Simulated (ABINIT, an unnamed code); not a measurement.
An input for ABINIT 10.8.3 (ZrSe2 (P-3m1)):

```
acell 3*1.0 Angstrom
rprim 
  3.765999999623 0.000000000087 0.000000000000
  -1.882999999887 3.261451670282 0.000000000000
  0.000000000000 0.000000000000 6.150000000000
ntypat 2
znucl 40 34
natom 3
typat 1 2 2
xred 
  -0.000000000000 -0.000000000000 0.000000000000
  0.666666666667 0.333333333333 0.741954167904
  0.333333333333 0.666666666667 0.258045832096
pp_dirpath "pseudos"
pseudos "Zr.upf, Se.upf"
ecut 48
ngkpt 3 3 2
nshiftk 1
shiftk 0 0 0
kptopt 1
chksymbreak 0
istwfk *1
occopt 1
irdwfk 1
optdriver 3
nband 227
ecuteps 6.5
inclvkb 2
awtr 1
symchi 1
indata_prefix "in"
outdata_prefix "out"
tmpdata_prefix "tmp"
```

```sh
OMP_NUM_THREADS=1 mpirun -n 8 abinit run.abi > log
```

Estimate wall time and host memory on 8 MPI ranks of Arm Neoverse N1, shared host.

It took 3 min; on shared hardware allow 90 s to 6 min. Peak host memory was 2.6 GiB.

[Paths, hosts, dates, memory and timing lines, banners, echoed tables and standing remarks are left out of the program output.]

[Logs are printed without paths, hosts, clocks, repeated set-up lines and the standing remarks that a program may print on its own settings, such as how far it seeks lower states.]

[Runs of the session that timed out or met a known fault of the program may be left out.]

[Hosts, paths, dates, database ids (printed as entryN), source tags and the programs' standing remarks are cut or masked in the printed files.]

[G0W0 gaps are taken among the corrected bands and points alone; a level outside them can change the order at an edge.]

[Where the unnamed code stands beside ABINIT at settings called matched, ABINIT's density can come from a denser mesh and the files from another edition; pairs whose starting gaps differed by over 0.03 eV were left out, so agreement reads better than it is.]
